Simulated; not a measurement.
**The substitutional impurity Si_Ga in GaP (F-43m) at charge 0**

One charge state (0) of a substitutional impurity in GaP (F-43m), run in a cell of 54 host atoms with 1 Ga taken out and 1 Si put in.

Method: plane-wave PAW DFT, r2SCAN and HSE06; relaxation and single points of a defect supercell.

## (1) Starting point

The cell holds 54 atoms: 26 Ga, 27 P and 1 Si. Its edges and angles: a = 11.565 Å, b = 11.565 Å, c = 11.565 Å, α = 60.0°, β = 60.0°, γ = 60.0°. It derives from GaP (space group F-43m). Nearest the centre at fractional (0.667, 0.333, 0.667): Si47 at 0.00 Å, P24 at 2.36 Å, P40 at 2.36 Å, P28 at 2.36 Å, P22 at 2.36 Å, Ga41 at 3.85 Å, Ga11 at 3.85 Å, Ga5 at 3.85 Å.

Structure file:

```xyz
54
Lattice="0.0000 8.1774 8.1774 8.1774 0.0000 8.1774 8.1774 8.1774 0.0000" Properties=species:S:1:pos:R:3 pbc="T T T"
Ga    0.0000    0.0000    0.0000
P     4.0887    4.0887    4.0887
Ga    2.7258    2.7258    0.0000
P     6.8145    6.8145    4.0887
Ga    5.4517    5.4517    0.0000
P     9.5404    9.5404    4.0887
Ga    2.7258    0.0000    2.7258
P     6.8145    4.0887    6.8145
Ga    5.4516    2.7258    2.7258
P     9.5403    6.8145    6.8145
Ga    8.1774    5.4517    2.7258
P    12.2662    9.5404    6.8145
Ga    5.4517    0.0000    5.4517
P     9.5404    4.0887    9.5404
Ga    8.1774    2.7258    5.4517
P    12.2662    6.8145    9.5404
Ga   10.9033    5.4517    5.4517
P    14.9920    9.5404    9.5404
Ga    0.0000    2.7258    2.7258
P     4.0887    6.8145    6.8145
Ga    2.7258    5.4516    2.7258
P     6.8145    9.5403    6.8145
Ga    5.4517    8.1774    2.7258
P     9.5404   12.2662    6.8145
Ga    2.7258    2.7258    5.4516
P     6.8145    6.8145    9.5403
Ga    5.4516    5.4516    5.4516
P     9.5403    9.5403    9.5403
Ga    8.1774    8.1774    5.4516
P    12.2662   12.2662    9.5403
Ga    5.4517    2.7258    8.1774
P     9.5404    6.8145   12.2662
Ga    8.1774    5.4516    8.1774
P    12.2662    9.5403   12.2662
Ga   10.9033    8.1774    8.1774
P    14.9920   12.2662   12.2662
Ga    0.0000    5.4517    5.4517
P     4.0887    9.5404    9.5404
Ga    2.7258    8.1774    5.4517
P     6.8145   12.2662    9.5404
Ga    5.4517   10.9033    5.4517
P     9.5404   14.9920    9.5404
Ga    2.7258    5.4517    8.1774
P     6.8145    9.5404   12.2662
Ga    5.4516    8.1774    8.1774
P     9.5403   12.2662   12.2662
Si    8.1774   10.9033    8.1774
P    12.2662   14.9920   12.2662
Ga    5.4517    5.4517   10.9033
P     9.5404    9.5404   14.9920
Ga    8.1774    8.1774   10.9033
P    12.2662   12.2662   14.9920
Ga   10.9033   10.9033   10.9033
P    14.9920   14.9920   14.9920
```

Screening for the image-charge correction: ε∞ = 10.68, ε0 = 12.72, computed on the host (DFPT, PBEsol).

The cell's shortest repeat is 11.6 Å.

The run is spin-polarised, with the moment locked to 1 μB.

## (2) Relaxing the atoms, r2SCAN

Random displacements of about 0.05 Å break the site symmetry at the start, so that the relaxation can reach a distorted minimum if there is one. Forces are taken on a 2×2×2 shifted mesh. The electron count is odd, so at least one spin is unpaired; this run locks the moment at 1 μB.

q0_M1.relax/input.yaml reads:

```yaml
crystal:
  lattice:
    - [0.0, 2.7258125, 2.7258125]
    - [2.7258125, 0.0, 2.7258125]
    - [2.7258125, 2.7258125, 0.0]
  atoms:
    - { symbol: Ga, position: [0.0, 0.0, 0.0] }
    - { symbol: P, position: [0.75, 0.75, 0.75] }
  supercell: [3, 3, 3]
  defects: [{ substitution: { at: 46, symbol: Si } }]
basis:
  ecutwfc: 500
  xc_grid: 2
hamiltonian:
  xc: r2scan
  pseudopotentials: { kind: paw, paw: { folder: soft_1 } }
kpoints:
  mp_grid: { grid: [2, 2, 2], shift: [0.5, 0.5, 0.5] }
magnetization:
  spin_polarized: true
  initial_magnetization: 1
  spin_locking: { lock_magnetization: hard }
scf:
  occupations: { method: fixed }
  max_iter: 80
output:
  forces: true
  charged_corrections:
    epsilon: 10.68
    static_epsilon: 12.72
    defect_position: [0.666667, 0.333333, 0.666667]
relax:
  f_tol: 0.02
  max_steps: 60
  random_displacement: { amplitude: 0.05, seed: 1366 }
checkpoint:
  write: "../q0_M1.relax.run"
  compress: false
  write_wavefunctions: true
  write_every: 100000
```

Launch:

```sh
dft run input.yaml --threads 32 --pin off --max-ram 84787MiB --backend cuda --events-out ev --progress --plain --runs-dir out --max-vram 78GiB
```

Numbers of over 12 decimals in the logs are rounded to 6 here.

Log:

```text
[... repeated set-up lines and file paths are left out, and long positions are rounded to six places ...]
Warning: This run holds its total moment fixed (magnetization.spin_locking.lock_magnetization: hard) and mixes its density by anderson or broyden (scf.mixing.algorithm, typed or taken by auto). [...]
Engine: dft, aarch64-unknown-linux-gnu
Pseudopotentials: kind: paw
Pseudopotential: Ga, paw, valence charge 13, recommended cutoff 500 eV (meta_gga), soft_1/Ga.paw
Pseudopotential: P, paw, valence charge 5, recommended cutoff 500 eV (meta_gga), soft_1/P.paw
Pseudopotential: Si, paw, valence charge 4, recommended cutoff 500 eV (meta_gga), soft_1/Si.paw
Functional definition: r2SCAN
  parameter k0 = 0.174
  parameter k1 = 0.065
  parameter a1 = 4.9479
  exchange = r2scan_x(k0 = k0, k1 = k1, a1 = a1)
  correlation = r2scan_c
[...]
Crystal: 54 atoms, lattice volume = 1093.658 Å³
Basis set: ecut = 500 eV, 27725 PW (Γ), exchange–correlation on 180×180×180 points (8 copies of the dense FFT grid, shifted against one another)
Bands: 293, of which v1, the nominal top of the filled ones, is band 239 counted from 1 (238 counted from 0)
Symmetry: 1 space group operations
k-points: 4 of 8 (time reversal used)
Non-local potential: Ga, projectors of the file, l = 0: 2, l = 1: 2, l = 2: 3, l = 3: 1
Non-local potential: P, projectors of the file, l = 0: 2, l = 1: 2, l = 2: 1
Non-local potential: Si, projectors of the file, l = 0: 2, l = 1: 2, l = 2: 1
PAW form: soft (Blöchl's): semilocal exchange-correlation on the pseudo side does not see the compensation charge
PAW frozen core: Ga, regenerated for the run's functional (the file was generated under x = pbe(κ = 0.804, μ = 0.219515), c = pbe(β = 0.066725))
PAW frozen core: P, regenerated for the run's functional (the file was generated under x = pbe(κ = 0.804, μ = 0.219515), c = pbe(β = 0.066725))
PAW frozen core: Si, regenerated for the run's functional (the file was generated under x = pbe(κ = 0.804, μ = 0.219515), c = pbe(β = 0.066725))
PAW one-centre angular grid: Ga, 590 points (default); XC on 160 Gauss nodes
PAW one-centre angular grid: P, 302 points (default); XC on 160 Gauss nodes
PAW one-centre angular grid: Si, 302 points (default); XC on 160 Gauss nodes
Initial density: superposition of atomic densities (chi_scale 0.1, normalization cell)
Starting moments: Σ|m| = 1 μB on 54 of 54 sites
Initial wavefunctions: pseudopotential atomic-orbital guess
[...]
Functional: x = r2scan, c = r2scan; τ floored in thin density (d = 2e-4 eV/Å³)
SCF iter   1: F=—  HF=-119710.086660 eV  |Δ(HF+E_count)|=         —  Δρ=2.50e-2 (↑2.38e-2 ↓2.50e-2)  dr2=2.25e1  dr2_τ=1.31e-1  dr2_m=2.06e-2  M=1.000 μB ∫|m|=1.004 μB  Hψ=7674
preconditioner: auto → Resta (q_TF=auto, 2.376 Å⁻¹)  ε∞=4.0  [insulator: Δε(μ)=0.075 eV  Ē_g=14.112 eV  n_scr=258 (ndim 8)  ℏωp=24.5 eV  f_vac=0.000  ε∞_Penn≈4.0]
spin=Collinear: Resta preconditioning applied to the charge; magnetization (m = ρ↑ − ρ↓) channel mixes plain (no charge-response kernel on spin).
SCF iter   2: F=—  HF=-119709.016735 eV  |Δ(HF+E_count)|=    1.07e0  Δρ=1.85e-2 (↑1.85e-2 ↓1.83e-2)  dr2=1.13e1  dr2_τ=1.48e-2  dr2_m=1.05e-3  M=1.000 μB ∫|m|=1.041 μB  Hψ=2585  κ⁻¹=1.0e0(r=1)
[...]
SCF iter  10: F=-119709.393730 eV  HF=-119709.393719 eV  |Δ(HF+E_count)|=   1.45e-5  Δρ=1.92e-5 (↑1.92e-5 ↓1.80e-5)  dr2=9.10e-6  dr2_τ=9.79e-8  dr2_m=3.65e-8  M=1.000 μB ∫|m|=1.062 μB  Hψ=8774
SCF 1 converged in 10 iterations: F = -119709.393730 eV  dr2 = 9.10e-6
  greatest PAW one-centre occupation: 0.993 electrons in one spin orbital (limit 2), on the Ga atom at site 4 (counted from 0), in its partial waves of l = 2
relax step   1: F+E_penalty+E_count = -119709.39372955 eV  Δ(F+E_penalty+E_count) = +0.000e0 eV  max|allowed force component| = 1.069e0 eV/Å  Δτ_max = 0.0000 Å  (10 SCF iters, dr2 threshold 1.00e-5 eV, accepted)
[... the SCF cycles and remarks between the steps are left out from here to the last step ...]
relax step   2: F+E_penalty+E_count = -119710.14894606 eV  Δ(F+E_penalty+E_count) = -7.552e-1 eV  max|allowed force component| = 4.588e-1 eV/Å  Δτ_max = 0.0866 Å  (7 SCF iters, dr2 threshold 7.14e-5 eV, accepted)
relax step   3: F+E_penalty+E_count = -119710.24332800 eV  Δ(F+E_penalty+E_count) = -9.438e-2 eV  max|allowed force component| = 7.553e-2 eV/Å  Δτ_max = 0.0352 Å  (7 SCF iters, dr2 threshold 1.32e-5 eV, accepted)
relax step   4: F+E_penalty+E_count = -119710.24479381 eV  Δ(F+E_penalty+E_count) = -1.466e-3 eV  max|allowed force component| = 1.437e-1 eV/Å  Δτ_max = 0.0297 Å  (9 SCF iters, accepted)
relax step   5: F+E_penalty+E_count = -119710.24816744 eV  Δ(F+E_penalty+E_count) = -3.374e-3 eV  max|allowed force component| = 1.205e-2 eV/Å  Δτ_max = 0.0199 Å  (7 SCF iters, dr2 threshold 1.29e-6 eV, accepted)
[...]
SCF 6 converged in 3 iterations: F = -119710.248168 eV  dr2 = 3.55e-8
relax step   6: F+E_penalty+E_count = -119710.24816753 eV  Δ(F+E_penalty+E_count) = -9.275e-8 eV  max|allowed force component| = 1.209e-2 eV/Å  Δτ_max = 0.0000 Å  (3 SCF iters, accepted)
[...]
NSCF: frozen V_eff on 4 k-points
the band table was solved once a step of the walk had ended and its energy, with any forces and stress, was formed, with the checks that follow a solve (11784 applications of the Hamiltonian). They found nothing against the state; [...]
[...]
iter 1 solved again at ethr=7.54e-12 eV; its pass at ethr=3.10e-3 eV (dr2=3.60e-8 eV) is discarded
SCF iter   1: F=—  HF=-119710.248168 eV  |Δ(HF+E_count)|=         —  Δρ=8.73e-7 (↑8.73e-7 ↓8.43e-7)  dr2=3.56e-8  dr2_τ=1.09e-10  dr2_m=2.84e-10  M=1.000 μB ∫|m|=1.067 μB  Hψ=8628
[...]
SCF iter   2: F=-119710.248168 eV  HF=-119710.248168 eV  |Δ(HF+E_count)|=   1.31e-8  Δρ=6.68e-7 (↑6.68e-7 ↓6.68e-7)  dr2=2.25e-8  dr2_τ=6.45e-11  dr2_m=1.58e-11  M=1.000 μB ∫|m|=1.067 μB  Hψ=4288
SCF 7 converged in 2 iterations: F = -119710.248168 eV  dr2 = 2.25e-8
[...]
NSCF: frozen V_eff on 4 k-points
the band table was solved once a step of the walk had ended and its energy, with any forces and stress, was formed, with the checks that follow a solve (8486 applications of the Hamiltonian). They found nothing against the state; [...]
SCF converged after 2 iterations
Stability not checked: this state was not tested for a lower state beside it, because the mixer in use, unlike msr1, does not test its closes by its own steps (another_mixer; see scf.mixing.algorithm and scf.lower_state_search)
Magnetization: 1.0000 μB (239.0000 up, 238.0000 down)
Absolute magnetization: 1.0602 μB (∫|ρ↑−ρ↓|, with the PAW one-centre terms)
Spin contamination: 0.0016 ħ² per cell (⟨S²⟩ above its minimum at these occupations)
Per-site moments (μB) at R_I (Å): [(0.00209362, 0.972774), (0.00943875, 0.972636), (0.00202455, 0.972227), [... 6 left out ...]
Free energy (F): -119710.248168 eV
Harris-Foulkes:  -119710.248168 eV  (|F-HF|=1.97e-8)
Internal energy: -119710.248168 eV  (E = F + TS)
E sigma→0 (E₀):  -119710.248168 eV
Fermi energy:    8.700798 (↑ 8.700798, ↓ 6.679349) eV
--- Per-component energies (eV) ---
  E_band       = -1769.080829
  E_kinetic    = 4788.884213
  E_local      = -44316.918278  (includes V_loc(G=0)·N_el)
  E_nonlocal   = -1483.189982
  E_hartree    = 26801.704897
  E_xc         = -3388.266659
  E_vxc        = -3315.874066  (∫ρ·V_xc dr)
  E_paw        = -67983.774823  (= ΣΔE_a)
  E_vpaw       = -11203.673521  (= ΣTr[D̂ρ^β])
  E_aug_tail   = 0.000804  (compensation charges beyond the density's cutoff)
  E_vtau       = 158.280885  (kinetic-family band-sum trace: ∫τ·v_τ [+ j·A + Jᵃ·Aᵃ] dr)
  E_ewald      = -34109.179468
  E_core_change = -19.508872  (= ΣΔE_core)
  E_smearing   = -0.000000  (= −TS)
  E_closure    = -0.000000  (closes the sum)
  Σ components = -119710.248168   (vs F -119710.248168, Δ=0.00e0)
--- Forces (eV/Å), atoms counted from 1 ---
  atom   1  Ga    -0.00034567    -0.00196357    -0.00109770
  atom   2  P     -0.00046278    -0.00848943     0.00119164
  [... 2 atoms left out ...]
  atom   5  Ga     0.00060462    -0.00076725     0.00080254
  [... 1 atom left out ...]
  [... 48 more lines of this table ...]
  max |Σ_I F_I| component: 9.51e-4 eV/Å
--- Band table (eV; the first three rows and the last of 8) ---
  k-point 0 ↑: bands = ["-8.2624", "-8.2597", "-8.2596", "-8.2526", "-8.2524", "-8.2520", "-8.2501", "-8.2444", "-8.2443", "-8.2418", [... rest cut ...]
  k-point 1 ↑: bands = ["-8.2649", "-8.2622", "-8.2611", "-8.2558", "-8.2531", "-8.2477", "-8.2475", "-8.2451", "-8.2444", "-8.2397", [... rest cut ...]
--- Relaxed structure (6 steps of the walk, 6 accepted, 0 SCFs on fresh bases) ---
  F+E_penalty+E_count = -119710.24816753 eV   max|allowed force component| = 1.209e-2 eV/Å
  atoms:
    - { symbol: Ga, position: [0.000194, -0.001514, 0.000571] }
    - { symbol: P, position: [0.250196, 0.248963, 0.250563] }
    [... 2 atoms left out ...]
    - { symbol: Ga, position: [-0.000114, -0.002078, 0.667748] }
    [... 1 atom left out ...]
  [... 48 more lines of this table ...]
```

Wall time 24 s (1 × NVIDIA GB200 with 32 threads of Arm Neoverse V2, shared host); peak memory 5 GiB.

Step by step:

| step | energy less that of the first step (eV) | largest force component (eV/Å) |
| --- | --- | --- |
| 1 | 0.0000 | 1.0691 |
| 2 | -0.7552 | 0.4588 |
| 3 | -0.8496 | 0.0755 |
| 4 | -0.8511 | 0.1437 |
| 5 | -0.8544 | 0.0120 |
| 6 | -0.8544 | 0.0121 |

The atoms that moved most (Å, from the sites as typed, ahead of the random displacement, the mean shift of all atoms taken out):

| atom | dx | dy | dz | length |
| --- | --- | --- | --- | --- |
| P22 | 0.053 | 0.052 | 0.053 | 0.092 |
| P28 | -0.039 | 0.021 | -0.040 | 0.060 |
| P40 | 0.021 | -0.039 | -0.040 | 0.060 |
| P24 | -0.039 | -0.039 | 0.021 | 0.059 |
| Si47 | 0.024 | 0.024 | 0.024 | 0.042 |
| Ga45 | 0.006 | 0.006 | 0.029 | 0.030 |
| Ga29 | 0.029 | 0.005 | 0.006 | 0.030 |
| Ga41 | 0.006 | 0.028 | 0.006 | 0.030 |

The largest force component ends at 0.0121 eV/Å, within the tolerance of 0.02 eV/Å. The energy fell by 0.85 eV, counted from the randomly displaced start.

Neighbours of Si47 at the end:

| atom | distance (Å) |
| --- | --- |
| P28 | 2.289 |
| P40 | 2.290 |
| P24 | 2.290 |
| P22 | 2.311 |
| Ga11 | 3.818 |
| Ga43 | 3.819 |
| Ga53 | 3.820 |
| Ga37 | 3.860 |
| Ga9 | 3.861 |
| Ga51 | 3.861 |
| Ga25 | 3.862 |
| Ga5 | 3.862 |
| Ga35 | 3.862 |
| Ga45 | 3.881 |
| Ga41 | 3.881 |
| Ga29 | 3.881 |

## (3) Single point

This run also reports how far each state near the gap is spread, and the spin density at the nuclei.

q0_M1.semi/input.yaml reads:

```yaml
crystal:
  checkpoint: "../q0_M1.relax.run"
  host: checkpoint
basis:
  ecutwfc: 500
  xc_grid: 2
hamiltonian:
  xc: r2scan
  pseudopotentials: { kind: paw, paw: { folder: soft_1 } }
kpoints:
  mp_grid: { grid: [2, 2, 2], shift: [0.5, 0.5, 0.5] }
magnetization:
  spin_polarized: true
  initial_magnetization: 1
  spin_locking: { lock_magnetization: hard }
scf:
  occupations: { method: fixed }
  max_iter: 80
output:
  forces: true
  charged_corrections:
    epsilon: 10.68
    static_epsilon: 12.72
    defect_position: [0.666667, 0.333333, 0.666667]
  eigenvalues: true
  eigenstates: { localisation: true }
  efg: {}
checkpoint:
  read: "../q0_M1.relax.run"
  write: "../q0_M1.semi.run"
  compress: false
  write_wavefunctions: false
  write_every: 100000
```

Log:

```text
[...]
crystal.checkpoint: the structure is that of <dir>, a `relax` run, at its step 6: its result, under r2scan at a charge of 0 e; 54 atoms read, 0 with a starting moment; crystal.structure_sha256 for this input is
[...]
device memory: the entry about to start is reckoned to put 24.6 GiB on a device that reports 160.0 GiB free (of which the cap on the GPU budget leaves the run 78.0 GiB)
GPU FFT provider: cuFFT
GPU libraries: cuBLAS 13.8.1, cuFFT 12.4.0, cuSOLVER 12.3.2
GPU matrix products: emulated (plane waves: as basis.precision tells), large ones in fixed point in workspaces of 1.00 GiB
Crystal: 54 atoms, lattice volume = 1093.658 Å³
Basis set: ecut = 500 eV, 27725 PW (Γ), exchange–correlation on 180×180×180 points (8 copies of the dense FFT grid, shifted against one another)
Bands: 293, of which v1, the nominal top of the filled ones, is band 239 counted from 1 (238 counted from 0)
Symmetry: 1 space group operations
[...]
k-points: 4 of 8 (time reversal used)
[...]
Stability of the state it starts from, as read at its close in the collinear treatment: not read, because the mixer in use, unlike msr1, does not test its closes by its own steps (another_mixer); its run was given moments
Starting moments: Σ|m| = 1 μB on 54 of 54 sites; this step starts from the density that it was given
[...]
GPU buffer pool allocated for 729000 grid points (all kernels)
GPU transforms: local potential and band sums: pruned to the plane-wave sphere, on 90×90×90
[...]
SCF iter   1: F=—  HF=-119710.248168 eV  |Δ(HF+E_count)|=         —  Δρ=6.68e-7 (↑6.68e-7 ↓6.68e-7)  dr2=2.24e-8  dr2_τ=6.46e-11  dr2_m=1.60e-11  M=1.000 μB ∫|m|=1.067 μB  Hψ=5766
[...]
SCF iter   2: F=-119710.248168 eV  HF=-119710.248168 eV  |Δ(HF+E_count)|=   8.59e-9  Δρ=5.33e-7 (↑5.33e-7 ↓5.33e-7)  dr2=1.46e-8  dr2_τ=4.04e-11  dr2_m=1.21e-12  M=1.000 μB ∫|m|=1.067 μB  Hψ=4284
SCF 1 converged in 2 iterations: F = -119710.248168 eV  dr2 = 1.46e-8
[...]
this state was not tested for a lower state beside it, because the mixer in use, unlike msr1, does not test its closes by its own steps (another_mixer; see scf.mixing.algorithm and scf.lower_state_search)
SCF converged after 2 iterations
Magnetization: 1.0000 μB (239.0000 up, 238.0000 down)
Absolute magnetization: 1.0602 μB (∫|ρ↑−ρ↓|, with the PAW one-centre terms)
[...]
Per-site moments (μB) at R_I (Å): [(0.0020936, 0.972774), (0.00943878, 0.972636), (0.00202452, 0.972227), [... 6 left out ...]
Free energy (F): -119710.248168 eV
[...]
Internal energy: -119710.248168 eV  (E = F + TS)
E sigma→0 (E₀):  -119710.248168 eV
Fermi energy:    8.700797 (↑ 8.700797, ↓ 6.679349) eV
[...]
--- Forces (eV/Å), atoms counted from 1 ---
  atom   1  Ga    -0.00034538    -0.00196549    -0.00109817
  atom   2  P     -0.00046216    -0.00848991     0.00119262
  [... 4 atoms left out ...]
  [... 48 more lines of this table ...]
  max |Σ_I F_I| component: 9.55e-4 eV/Å
--- PAW observables at the nuclei: V_zz in 10²¹ V/m², potentials from the cell's mean, atoms counted from 1 ---
  [...]
--- Band table (eV; the first three rows and the last of 8) ---
[...]
```

It took 7.9 s on 1 × NVIDIA GB200 with 32 threads; peak memory 3.3 GiB; 1.9 min of CPU time.

From eigenstates.tsv, first k-point; energies on the run's zero. The participation number counts the atoms that a state is spread over, of 54; bands count from 0.

| spin | band | energy (eV) | occupation | participation | largest share on | share |
| --- | --- | --- | --- | --- | --- | --- |
| down | 232 | 5.884 | 1.00 | 39.9 | P38 | 0.04 |
| down | 233 | 5.946 | 1.00 | 44.2 | P14 | 0.03 |
| down | 234 | 6.115 | 1.00 | 43.7 | P32 | 0.03 |
| down | 235 | 6.115 | 1.00 | 43.7 | P16 | 0.04 |
| down | 236 | 6.679 | 1.00 | 41.6 | P50 | 0.03 |
| down | 237 | 6.679 | 1.00 | 41.6 | P18 | 0.03 |
| down | 238 | 8.764 | 0.00 | 26.9 | Si47 | 0.11 |
| down | 239 | 8.876 | 0.00 | 40.2 | Si47 | 0.07 |
| down | 240 | 8.876 | 0.00 | 40.2 | Si47 | 0.07 |
| down | 241 | 8.962 | 0.00 | 51.7 | Si47 | 0.04 |
| down | 242 | 9.108 | 0.00 | 38.1 | Si47 | 0.08 |
| up | 233 | 5.931 | 1.00 | 43.8 | P14 | 0.04 |
| up | 234 | 6.106 | 1.00 | 43.8 | P32 | 0.03 |
| up | 235 | 6.107 | 1.00 | 43.8 | P16 | 0.04 |
| up | 236 | 6.671 | 1.00 | 41.5 | P50 | 0.03 |
| up | 237 | 6.671 | 1.00 | 41.5 | P18 | 0.03 |
| up | 238 | 8.560 | 1.00 | 18.7 | Si47 | 0.14 |
| up | 239 | 8.810 | 0.00 | 34.1 | Si47 | 0.08 |
| up | 240 | 8.811 | 0.00 | 34.2 | Si47 | 0.08 |
| up | 241 | 8.938 | 0.00 | 51.4 | Si47 | 0.04 |
| up | 242 | 9.053 | 0.00 | 42.5 | Si47 | 0.06 |
| up | 243 | 9.146 | 0.00 | 40.8 | P24 | 0.05 |

Under r2SCAN at the first k-point of a 2×2×2 shifted mesh, the highest filled state is spin up, spread over 19 of 54 atoms, and the lowest empty one, 0.20 eV above it, is spin down, spread over 27 of 54 atoms.

The largest moments in the atoms' spheres: Si47 0.05, P40 0.02, P24 0.02, P28 0.02, Ga35 0.01, Ga5 0.01 μB.

(Part 1 of 2 ends here.)

[Logs are printed without paths, hosts, clocks, repeated set-up lines and the standing remarks that a program may print on its own settings, such as how far it seeks lower states.]

[Hosts, paths, dates, database ids (printed as entryN), source tags and the programs' standing remarks are cut or masked in the printed files.]

[A defect's name tells the site on which it was built; relaxed atoms can leave that site.]

[For some hosts the program warned that the k-mesh of the response run may be too coarse for force constants and the static dielectric constant; such warnings are not shown here.]
